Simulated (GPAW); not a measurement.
Consider AgI (F-43m).

```cif
data_structure
_symmetry_space_group_name_H-M 'P 1'
_symmetry_Int_Tables_number 1
_cell_length_a 4.5771
_cell_length_b 4.5771
_cell_length_c 4.5771
_cell_angle_alpha 60.000
_cell_angle_beta 60.000
_cell_angle_gamma 60.000
_cell_volume 67.80
loop_
_atom_site_label
_atom_site_type_symbol
_atom_site_fract_x
_atom_site_fract_y
_atom_site_fract_z
_atom_site_occupancy
I1 I 0.75000 0.75000 0.75000 1
Ag2 Ag 0.00000 0.00000 0.00000 1
```

Absorber: atom 1, with 4 Ag at 2.80 Å (tetrahedral, site symmetry -43m). Method: GPAW, LDA, full core hole (charged cell), 12-atom cell with 7.9 Å between holes, 3×3×3 k points, dipole transitions, Gaussian full width 10.6 eV.

The database entry behind the starting cell differs from later determinations by our own check (about 0.3 % short), so it need not match the best structure at ambient conditions.

**Question.** What does the I K edge look like?

Main maxima up to 28 eV above the zero (height): no clear maximum. A K edge sees empty p states on the absorber. 

The I K spectrum (energy from the lowest empty level; intensity scaled to a mean of 1 over the first 20 eV):

| E (eV) | intensity |
| --- | --- |
| -2.0 | 0.33 |
| -1.0 | 0.43 |
| 0.0 | 0.54 |
| 1.0 | 0.65 |
| 2.0 | 0.76 |
| 3.0 | 0.85 |
| 4.0 | 0.93 |
| 5.0 | 0.99 |
| 6.0 | 1.03 |
| 7.0 | 1.06 |
| 8.0 | 1.07 |
| 9.0 | 1.07 |
| 10.0 | 1.06 |
| 11.0 | 1.06 |
| 12.0 | 1.06 |
| 13.0 | 1.06 |
| 14.0 | 1.06 |
| 15.0 | 1.07 |
| 16.0 | 1.08 |
| 17.0 | 1.08 |
| 18.0 | 1.09 |
| 19.0 | 1.10 |
| 20.0 | 1.10 |
| 21.0 | 1.11 |
| 22.0 | 1.12 |
| 23.0 | 1.13 |
| 24.0 | 1.14 |
| 25.0 | 1.14 |
| 26.0 | 1.15 |
| 27.0 | 1.16 |
| 28.0 | 1.16 |
| 29.0 | 1.17 |
| 30.0 | 1.17 |
| 31.0 | 1.16 |
| 32.0 | 1.15 |

The script folds with a Gaussian, whereas the core hole's own line is a Lorentzian, so the onset is too steep and the first peak too high. The structure is a published determination, not relaxed.

Measured cost of the runs behind these results (GPAW, LDA, AgI, cutoff 430 eV), all on 4 MPI ranks of Arm Neoverse V2, shared host:

| run | atoms | k-mesh | spectrum's k-mesh | empty bands | core hole | wall time |
| --- | --- | --- | --- | --- | --- | --- |
| SCF | 2 | 7×7×7 | – | – | – | 5.4 s |
| core-level spectrum | 12 | 3×3×3 | 3×3×3 | 244 | FCH | 5.4 min |

[Banner, clock and machine lines of the logs are left out without a mark of their own.]

[Logs are printed without paths, hosts, clocks, repeated set-up lines and the standing remarks that a program may print on its own settings, such as how far it seeks lower states.]

[Hosts, paths, dates, database ids (printed as entryN), source tags and the programs' standing remarks are cut or masked in the printed files.]

[Lists of maxima count a maximum above −3 eV only where it reaches 4 % of the highest in the window and stands out from its surroundings by 2 % of it (1.5 % where it reaches 55 %); shoulders and weaker maxima are passed over, and of the rest the first, up to two pre-edge ones and the few strongest are named.]
